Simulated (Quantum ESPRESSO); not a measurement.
# Angle-resolved view of the (100) face of wurtzite CdS (12-atom slab), part 2 of 6

How far below the vacuum do the levels of the (100) face of wurtzite CdS (12-atom slab) lie, and where along the normal do they sit? Spin–orbit coupling is left out of the bands unless a step names it.

Quantum ESPRESSO 7.5; DFT, PBEsol, plane waves, ultrasoft GBRV pseudopotentials, scalar-relativistic.

So far: Set-up; Relaxation.

**3. Self-consistent run**

The self-consistent run comes first.

scf.in

```
&control
  calculation = 'scf'
  prefix = 'pes'
  outdir = './tmp'
  pseudo_dir = './pp'
  tprnfor = .true.
/
&system
  ibrav = 0
  nat = 12
  ntyp = 2
  ecutwfc = 40.0
  ecutrho = 200.0
  occupations = 'smearing'
  nbnd = 72
  smearing = 'fd'
  degauss = 0.00147
/
&electrons
  conv_thr = 7.2e-08
  mixing_beta = 0.3
  electron_maxstep = 120
  mixing_mode = 'local-TF'
/
ATOMIC_SPECIES
Cd 112.4140 cd_pbesol_v1.uspp.F.UPF
S 32.0600 s_pbesol_v1.4.uspp.F.UPF
CELL_PARAMETERS angstrom
 4.149999760 0.000000000 0.000000000
 0.000000000 6.736997560 0.000000000
 0.000000000 0.000000000 21.386011160
ATOMIC_POSITIONS crystal
Cd 1.000000000 0.457187070 0.669161610
S 1.000000000 0.116426630 0.702564860
Cd 0.500000000 0.021216480 0.644237420
S 0.500000000 0.635052470 0.639350980
Cd 0.500000000 0.500000000 0.528009000
S 0.500000000 0.125000000 0.528009000
Cd 1.000000000 0.000000000 0.471991000
S 1.000000000 0.625000000 0.471991000
Cd 1.000000000 0.521216480 0.355762580
S 1.000000000 0.135052470 0.360649020
Cd 0.500000000 -0.042812930 0.330838390
S 0.500000000 0.616426630 0.297435140
K_POINTS automatic
6 4 1 0 0 0
```

Run with:

```sh
> OMP_NUM_THREADS=1 mpirun -n 4 pw.x -nk 2 -in scf.in > scf.out
```

The program printed:

```text
[banner, memory and clock lines left out]
Program PWSCF v.7.5 starts

          URL

     Message from routine setup:
     using ibrav=0 with symmetry is DISCOURAGED, use correct ibrav instead

     bravais-lattice index     =            0
     lattice parameter (alat)  =       7.8424  a.u.
     unit-cell volume          =    4034.9750 (a.u.)^3
     number of atoms/cell      =           12
     number of atomic types    =            2
     number of electrons       =       108.00
     number of Kohn-Sham states=           72
     kinetic-energy cutoff     =      40.0000  Ry
     charge density cutoff     =     200.0000  Ry
     scf convergence threshold =      7.2E-08
     mixing beta               =       0.3000
     number of iterations used =            8  local-TF  mixing
     Exchange-correlation= SLA  PW   PSX  PSC
                           (   1   4  10   8   0   0   0)

     celldm(1)=   7.842363  celldm(2)=   0.000000  celldm(3)=   0.000000
     celldm(4)=   0.000000  celldm(5)=   0.000000  celldm(6)=   0.000000

     crystal axes: (cart. coord. in units of alat)
               a(1) = (   1.000000   0.000000   0.000000 )
               a(2) = (   0.000000   1.623373   0.000000 )
               a(3) = (   0.000000   0.000000   5.153256 )

     reciprocal axes: (cart. coord. in units 2 pi/alat)
               b(1) = (  1.000000  0.000000  0.000000 )
               b(2) = (  0.000000  0.616001  0.000000 )
               b(3) = (  0.000000  0.000000  0.194052 )

     PseudoPot. # 1 for Cd read from file:
     ./pp/cd_pbesol_v1.uspp.F.UPF
     Pseudo is Ultrasoft + core correction, Zval = 12.0
     Generated by new atomic code, or converted to UPF format
     Using radial grid of  889 points,  6 beta functions with:
                l(1) =   0
                l(2) =   0
                l(3) =   1
                l(4) =   1
                l(5) =   2
                l(6) =   2
     Q(r) pseudized with  6 coefficients,  rinner =    1.000   1.000   1.000
                                                       1.000   1.000

     PseudoPot. # 2 for S  read from file:
     ./pp/s_pbesol_v1.4.uspp.F.UPF
     Pseudo is Ultrasoft + core correction, Zval =  6.0
     Generated by new atomic code, or converted to UPF format
     Using radial grid of  907 points,  6 beta functions with:
                l(1) =   0
                l(2) =   0
                l(3) =   1
                l(4) =   1
                l(5) =   2
                l(6) =   2
     Q(r) pseudized with  8 coefficients,  rinner =    1.300   1.300   1.300
                                                       1.300   1.300

     atomic species   valence    mass     pseudopotential
     Cd               12.00   112.41400     Cd( 1.00)
     S                 6.00    32.06000     S ( 1.00)

      4 Sym. Ops. (no inversion) found ( 2 have fractional translation)

   Cartesian axes

     site n.     atom                  positions (alat units)
         1        Cd     tau(   1) = (   1.0000000   0.7421851   3.4483611  )
         2        S      tau(   2) = (   1.0000000   0.1890038   3.6204966  )
         3        Cd     tau(   3) = (   0.5000000   0.0344423   3.3199203  )
         4        S      tau(   4) = (   0.5000000   1.0309270   3.2947393  )
         5        Cd     tau(   5) = (   0.5000000   0.8116865   2.7209655  )
         6        S      tau(   6) = (   0.5000000   0.2029216   2.7209655  )
         7        Cd     tau(   7) = (   1.0000000   0.0000000   2.4322905  )
         8        S      tau(   8) = (   1.0000000   1.0146081   2.4322905  )
         9        Cd     tau(   9) = (   1.0000000   0.8461288   1.8333356  )
        10        S      tau(  10) = (   1.0000000   0.2192405   1.8585167  )
        11        Cd     tau(  11) = (   0.5000000  -0.0695014   1.7048949  )
        12        S      tau(  12) = (   0.5000000   1.0006903   1.5327594  )

     number of k points=    12  Fermi-Dirac smearing, width (Ry)=  0.0015
                       cart. coord. in units 2pi/alat
        k(    1) = (   0.0000000   0.0000000   0.0000000), wk =   0.0833333
        k(    2) = (   0.0000000   0.1540003   0.0000000), wk =   0.1666667
        k(    3) = (   0.0000000  -0.3080007   0.0000000), wk =   0.0833333
        k(    4) = (   0.1666667   0.0000000   0.0000000), wk =   0.1666667
        k(    5) = (   0.1666667   0.1540003   0.0000000), wk =   0.3333333
        k(    6) = (   0.1666667  -0.3080007   0.0000000), wk =   0.1666667
        k(    7) = (   0.3333333   0.0000000   0.0000000), wk =   0.1666667
        k(    8) = (   0.3333333   0.1540003   0.0000000), wk =   0.3333333
        k(    9) = (   0.3333333  -0.3080007   0.0000000), wk =   0.1666667
        k(   10) = (  -0.5000000   0.0000000   0.0000000), wk =   0.0833333
        k(   11) = (  -0.5000000   0.1540003   0.0000000), wk =   0.1666667
        k(   12) = (  -0.5000000  -0.3080007   0.0000000), wk =   0.0833333

     Dense  grid:   192811 G-vectors     FFT dimensions: (  36,  60, 192)

     Smooth grid:   137855 G-vectors     FFT dimensions: (  32,  54, 180)

     Check: negative core charge=   -0.000001

     Initial potential from superposition of free atoms

     starting charge     104.9996, renormalised to     108.0000

     negative rho (up, down):  1.238E-01 0.000E+00
     Starting wfcs are   78 randomized atomic wfcs

     per-process dynamical memory:   141.9 Mb

     Self-consistent Calculation

     iteration #  1     ecut=    40.00 Ry     beta= 0.30
     Davidson diagonalization with overlap
     ethr =  1.00E-02,  avg # of iterations =  4.2

     Threshold (ethr) on eigenvalues was too large:
     Diagonalizing with lowered threshold

     Davidson diagonalization with overlap
     ethr =  6.16E-04,  avg # of iterations =  2.0

     negative rho (up, down):  1.191E-01 0.000E+00

     total energy              =    -831.53862660 Ry
     estimated scf accuracy    <       0.67717154 Ry

     iteration #  2     ecut=    40.00 Ry     beta= 0.30
     Davidson diagonalization with overlap
     ethr =  6.27E-04,  avg # of iterations =  1.5

     negative rho (up, down):  1.119E-01 0.000E+00

     total energy              =    -831.33159519 Ry
     estimated scf accuracy    <       0.39755972 Ry

     iteration #  3     ecut=    40.00 Ry     beta= 0.30
     Davidson diagonalization with overlap
     ethr =  3.68E-04,  avg # of iterations =  3.2

     negative rho (up, down):  1.236E-01 0.000E+00

     total energy              =    -831.41950058 Ry
     estimated scf accuracy    <       0.01536418 Ry

     iteration #  4     ecut=    40.00 Ry     beta= 0.30
[...]
estimated scf accuracy    <       0.00103812 Ry

     iteration #  6     ecut=    40.00 Ry     beta= 0.30
     Davidson diagonalization with overlap
     ethr =  9.61E-07,  avg # of iterations =  6.2

     negative rho (up, down):  1.273E-01 0.000E+00

     total energy              =    -831.41918962 Ry
     estimated scf accuracy    <       0.00102444 Ry

     iteration #  7     ecut=    40.00 Ry     beta= 0.30
     Davidson diagonalization with overlap
     ethr =  9.49E-07,  avg # of iterations =  2.3

     negative rho (up, down):  1.268E-01 0.000E+00

     total energy              =    -831.41937720 Ry
     estimated scf accuracy    <       0.00008790 Ry

     iteration #  8     ecut=    40.00 Ry     beta= 0.30
     Davidson diagonalization with overlap
     ethr =  8.14E-08,  avg # of iterations =  4.8

     negative rho (up, down):  1.262E-01 0.000E+00

     total energy              =    -831.41936474 Ry
     estimated scf accuracy    <       0.00004600 Ry

     iteration #  9     ecut=    40.00 Ry     beta= 0.30
     Davidson diagonalization with overlap
     ethr =  4.26E-08,  avg # of iterations =  5.9

     negative rho (up, down):  1.257E-01 0.000E+00

     total energy              =    -831.41936812 Ry
     estimated scf accuracy    <       0.00000794 Ry

     iteration # 10     ecut=    40.00 Ry     beta= 0.30
     Davidson diagonalization with overlap
     ethr =  7.35E-09,  avg # of iterations =  4.0

     negative rho (up, down):  1.243E-01 0.000E+00

     total energy              =    -831.41936284 Ry
     estimated scf accuracy    <       0.00000547 Ry

     iteration # 11     ecut=    40.00 Ry     beta= 0.30
     Davidson diagonalization with overlap
     ethr =  5.06E-09,  avg # of iterations =  5.1

     negative rho (up, down):  1.243E-01 0.000E+00

     total energy              =    -831.41936319 Ry
     estimated scf accuracy    <       0.00000158 Ry

     iteration # 12     ecut=    40.00 Ry     beta= 0.30
     Davidson diagonalization with overlap
     ethr =  1.46E-09,  avg # of iterations =  3.8

     negative rho (up, down):  1.240E-01 0.000E+00

     total energy              =    -831.41936327 Ry
     estimated scf accuracy    <       0.00000104 Ry

     iteration # 13     ecut=    40.00 Ry     beta= 0.30
     Davidson diagonalization with overlap
     ethr =  9.64E-10,  avg # of iterations =  2.0

     negative rho (up, down):  1.239E-01 0.000E+00

     total energy              =    -831.41936340 Ry
     estimated scf accuracy    <       0.00000029 Ry

     iteration # 14     ecut=    40.00 Ry     beta= 0.30
     Davidson diagonalization with overlap
     ethr =  2.66E-10,  avg # of iterations =  3.6

     negative rho (up, down):  1.240E-01 0.000E+00

     total energy              =    -831.41936345 Ry
     estimated scf accuracy    <       0.00000018 Ry

     iteration # 15     ecut=    40.00 Ry     beta= 0.30
     Davidson diagonalization with overlap
     ethr =  1.69E-10,  avg # of iterations =  2.0

     negative rho (up, down):  1.239E-01 0.000E+00

     total energy              =    -831.41936347 Ry
     estimated scf accuracy    <       0.00000008 Ry

     iteration # 16     ecut=    40.00 Ry     beta= 0.30
     Davidson diagonalization with overlap
     ethr =  7.50E-11,  avg # of iterations =  3.2

     negative rho (up, down):  1.239E-01 0.000E+00

     End of self-consistent calculation

          k = 0.0000 0.0000 0.0000 ( 17227 PWs)   bands (ev):

   -12.6135 -12.5177 -12.2404 -12.0505 -11.7509 -11.7389  -8.1657  -8.1605
    -7.9825  -7.9764  -7.9451  -7.9114  -7.8800  -7.8511  -7.8392  -7.8089
    -7.7950  -7.7430  -7.7022  -7.6860  -7.6651  -7.5577  -7.5488  -7.5252
    -7.5147  -7.5039  -7.5016  -7.4317  -7.3154  -7.3022  -7.2294  -7.2222
    -7.2202  -7.0799  -6.9974  -6.9544  -4.6668  -4.1748  -3.8732  -3.1980
    -3.1680  -2.4627  -2.0922  -2.0070  -1.7455  -1.2466  -1.1604  -0.8860
    -0.8031  -0.7329  -0.6117  -0.4160  -0.3553  -0.1629   1.2278   2.0381
     2.8859   2.9127   3.4692   3.5601   4.3651   4.6025   4.9543   5.3602
     5.3993   6.0693   6.1495   6.2784   6.5283   6.7798   6.8088   6.8185

          k = 0.0000 0.1540 0.0000 ( 17196 PWs)   bands (ev):

   -12.5655 -12.4938 -12.2208 -12.0925 -11.7665 -11.7553  -8.1536  -8.1494
    -7.9832  -7.9803  -7.9230  -7.8956  -7.8760  -7.8566  -7.8459  -7.8180
    -7.8029  -7.7537  -7.7395  -7.6976  -7.6710  -7.5526  -7.5472  -7.5323
    -7.5257  -7.5048  -7.4928  -7.4431  -7.3368  -7.3027  -7.2345  -7.2342
    -7.2323  -7.2312  -7.0972  -7.0247  -4.2589  -3.9848  -3.8606  -3.2806
    -2.6902  -2.3014  -2.1761  -1.9374  -1.6210  -1.4331  -1.1470  -1.0792
    -0.9686  -0.8468  -0.6334  -0.5480  -0.5051  -0.3080   1.8753   2.2995
[...]
k = 0.0000-0.3080 0.0000 ( 17258 PWs)   bands (ev):

[...]
k = 0.1667 0.0000 0.0000 ( 17206 PWs)   bands (ev):

[...]
k = 0.1667 0.1540 0.0000 ( 17232 PWs)   bands (ev):

[...]
k = 0.1667-0.3080 0.0000 ( 17214 PWs)   bands (ev):

[...]
k = 0.3333 0.0000 0.0000 ( 17248 PWs)   bands (ev):

[...]
k = 0.3333 0.1540 0.0000 ( 17243 PWs)   bands (ev):

[...]
k = 0.3333-0.3080 0.0000 ( 17250 PWs)   bands (ev):

[...]
k =-0.5000 0.0000 0.0000 ( 17296 PWs)   bands (ev):

[...]
k =-0.5000 0.1540 0.0000 ( 17244 PWs)   bands (ev):

[...]
k =-0.5000-0.3080 0.0000 ( 17280 PWs)   bands (ev):

[...]
-7.9410  -7.9410  -7.8428  -7.8428  -7.7944  -7.7944  -7.7722  -7.7722
    -7.7516  -7.7516  -7.6225  -7.6225  -7.5815  -7.5815  -7.5206  -7.5206
    -7.4618  -7.4618  -7.3272  -7.3272  -7.2609  -7.2609  -7.1763  -7.1763
    -7.0392  -7.0392  -6.9139  -6.9139  -4.4154  -4.4154  -4.2312  -4.2312
    -4.1174  -4.1174  -1.9531  -1.9531  -1.9023  -1.9023  -1.6009  -1.6009
    -1.5099  -1.5099  -1.4679  -1.4679  -1.1918  -1.1918   2.9947   2.9947
     3.4760   3.4760   3.8060   3.8060   4.4482   4.4482   4.9003   4.9003
     5.2117   5.2117   6.6411   6.6411   7.1556   7.1556   7.2996   7.2997

     the Fermi energy is     0.5882 ev

!    total energy              =    -831.41936350 Ry
     estimated scf accuracy    <       0.00000004 Ry
     smearing contrib. (-TS)   =      -0.00000000 Ry
     internal energy E=F+TS    =    -831.41936350 Ry

     The total energy is F=E-TS. E is the sum of the following terms:
     one-electron contribution =   -3009.00346670 Ry
     hartree contribution      =    1561.90336526 Ry
     xc contribution           =    -284.34938963 Ry
     ewald contribution        =     900.03012758 Ry

     convergence has been achieved in  16 iterations

     negative rho (up, down):  1.239E-01 0.000E+00

     Forces acting on atoms (cartesian axes, Ry/au):

     atom    1 type  1   force =     0.00000000   -0.00137541    0.00062768
     atom    2 type  2   force =     0.00000000   -0.00184065   -0.00095461
     atom    3 type  1   force =     0.00000000   -0.00194281   -0.00157481
     atom    4 type  2   force =     0.00000000    0.00261844   -0.00059136
     atom    5 type  1   force =     0.00000000    0.00394697   -0.00867127
     atom    6 type  2   force =     0.00000000   -0.00140652    0.00257720
     atom    7 type  1   force =     0.00000000    0.00394697    0.00867127
     atom    8 type  2   force =     0.00000000   -0.00140652   -0.00257720
     atom    9 type  1   force =     0.00000000   -0.00194281    0.00157481
     atom   10 type  2   force =     0.00000000    0.00261844    0.00059136
     atom   11 type  1   force =     0.00000000   -0.00137541   -0.00062768
     atom   12 type  2   force =     0.00000000   -0.00184065    0.00095461

     Total force =     0.015455     Total SCF correction =     0.000700

     XML data file, charge density, pseudopotentials, collected wavefunctions

                                        0.00s GPU  (     516 calls)
```

The job ended after 3.4 min (4 MPI ranks of Arm Neoverse V1, shared host; 13 min of CPU time).

Numbers from this step:

* free energy: -11312.0367 eV
* Fermi energy: 0.5882 eV
* gap on the k-mesh: 1.391 eV

**4. Planar potential and vacuum level**

pp.x writes the bare plus Hartree potential and average.x takes its planar mean, whose flat part in the vacuum is the vacuum level.

pp.in

```
&inputpp
  prefix = 'pes'
  outdir = './tmp'
  filplot = 'v.dat'
  plot_num = 11
/
```

average.in

```
1
v.dat
1.0
400
3
3.779
```

Run with:

```sh
> OMP_NUM_THREADS=1 pp.x -in pp.in > pp.out
> OMP_NUM_THREADS=1 average.x < average.in > average.out
```

The program printed:

```text
[banner, memory and clock lines left out]
Program POST-PROC v.7.5 starts

          URL

     ./tmp/pes.save/

     IMPORTANT: XC functional enforced from input :
     Exchange-correlation= PBESOL
                           (   1   4  10   8   0   0   0)
     Any further DFT definition will be discarded
     Please, verify this is what you really want

     G-vector sticks info

     Check: negative core charge=   -0.000001

     negative rho (up, down):  1.239E-01 0.000E+00

     Calling punch_plot, plot_num =  11
     Writing data to file  v.dat
     Message from routine chdens:
     namelist plot not found or invalid, exiting
```

Run time: 3.3 s. Hardware: 1 MPI rank.

Numbers from this step:

```yaml
ionisation_potential_upper_face: 5.877 eV
upper_vacuum_level_less_the_lowest_empty_level_kohn_sham_affinity: 4.486 eV
ionisation_potential_lower_face: 5.877 eV
```

From the valence-band maximum. Table of planar mean, electrostatic potential by z:

z (Å), planar mean, electrostatic potential (eV) and a bar from the least value:
```
      0.0       5.88 ##############################
      0.5       5.88 ##############################
      1.0       5.88 ##############################
      1.5       5.88 ##############################
      2.0       5.88 ##############################
      2.5       5.88 ##############################
      3.0       5.88 ##############################
      3.5       5.87 ##############################
      4.0       5.86 ##############################
      4.5       5.81 ##############################
      5.0       5.56 #############################
      5.5       4.46 ###########################
      6.0       0.37 ###################
      6.5      -4.06 #########
      7.0      -5.72 ######
      7.5      -8.62 
      8.0      -4.84 ########
      8.5       1.90 ######################
      9.0       3.40 #########################
      9.5      -0.22 #################
     10.0      -5.66 ######
     10.5      -5.29 #######
     11.0      -5.69 ######
     11.5      -4.82 ########
     12.0       1.05 ####################
     12.5       3.50 #########################
     13.0       0.75 ###################
     13.5      -6.40 #####
     14.0      -8.23 #
     14.5      -5.26 #######
     15.0      -3.41 ###########
     15.5       1.62 #####################
     16.0       4.87 ############################
     16.5       5.65 ##############################
     17.0       5.83 ##############################
     17.5       5.86 ##############################
     18.0       5.87 ##############################
     18.5       5.88 ##############################
     19.0       5.88 ##############################
     19.5       5.88 ##############################
     20.0       5.88 ##############################
     20.5       5.88 ##############################
     21.0       5.88 ##############################
```

(Continued in part 3 of 6.)

[Logs are printed without paths, hosts, clocks, repeated set-up lines and the standing remarks that a program may print on its own settings, such as how far it seeks lower states.]

[Hosts, paths, dates, database ids (printed as entryN), source tags and the programs' standing remarks are cut or masked in the printed files.]

[Maps of the electrostatic potential energy from the unnamed code leave out the sawtooth potential of an applied field or a dipole correction, so their vacuum need not be flat; work functions include it.]
